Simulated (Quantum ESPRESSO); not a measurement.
## NaMgF3 (Neighborite): electronic free energy of the static lattice less the lowest against volume, fitted and tested on a withheld row

The database entry behind the starting cell lists a temperature of 1273 K, so it need not match the best structure at ambient conditions.

System: NaMgF3 (Neighborite), 1 Na, 1 Mg and 3 F in the cell, space group Pm-3m. From the study “NaMgF3 (Neighborite): zone-centre phonons”.

Method: DFT LDA, scalar-relativistic, plane waves, GBRV ultrasoft pseudopotentials (Quantum ESPRESSO 7.5). Settings shared by all rows: cutoff 55 Ry, 8×8×8 k-mesh, fixed occupations, SCF threshold 1.00e-12 Ry.

Each row is one run; the cell is scaled evenly and the fractional positions agree within 0.0002.

Computed values, one withheld (times on 4 MPI ranks of Intel Xeon Platinum 8375C at 2.90GHz (Ice Lake), shared host):

| volume (Å³/atom) | electronic free energy of the static lattice less the lowest (meV/atom) | time |
| --- | --- | --- |
| 10.586 | 12.41 | 10 s |
| 10.924 | 2.98 | 10 s |
| 11.262 | 0.00 | 9.8 s |
| 11.6 | ? | 10 s |
| 11.938 | 9.47 | 10 s |

Q: Choose a law, fit it, and give the withheld electronic free energy of the static lattice less the lowest (volume = 11.6 Å³/atom).

**Law.** Energy against volume follows the Birch–Murnaghan form, which is a polynomial in the Eulerian strain: second order (which fixes B′ at 4), a parabola in t = (V/11.262)^(−2/3) − 1. In symbols, E = c0 + c1 t + c2 t², with electronic free energy of the static lattice less the lowest in meV/atom.

**Fit.** Least squares on 4 rows gives c0 = -0.028622, c1 = 9.1783 and c2 = 6782.38.

| volume (Å³/atom) | t | computed | fit | computed − fit |
| --- | --- | --- | --- | --- |
| 10.586 | 0.042131 | 12.41 | 12.397 | 0.013 |
| 10.924 | 0.020522 | 2.98 | 3.016 | -0.036 |
| 11.262 | 0 | 0.00 | -0.029 | 0.029 |
| 11.938 | -0.038116 | 9.47 | 9.475 | -0.005 |

The slope vanishes at t = -6.77e-4, so the minimum lies at V = 11.262 × (1 + t)^(−3/2) = 11.27 Å³/atom. There B = V d²E/dV² = (4/9)(1 + t)² (d²E/dt²) / V = 85.6 GPa.

**Prediction.** At volume = 11.6 Å³/atom, t = -0.019521, so the law predicts 2.377 meV/atom. The computed value is 2.43 meV/atom, 0.053 above the prediction. The row lies between fitted rows, so this is an interpolation.

[Hosts, paths, dates, database ids (printed as entryN), source tags and the programs' standing remarks are cut or masked in the printed files.]
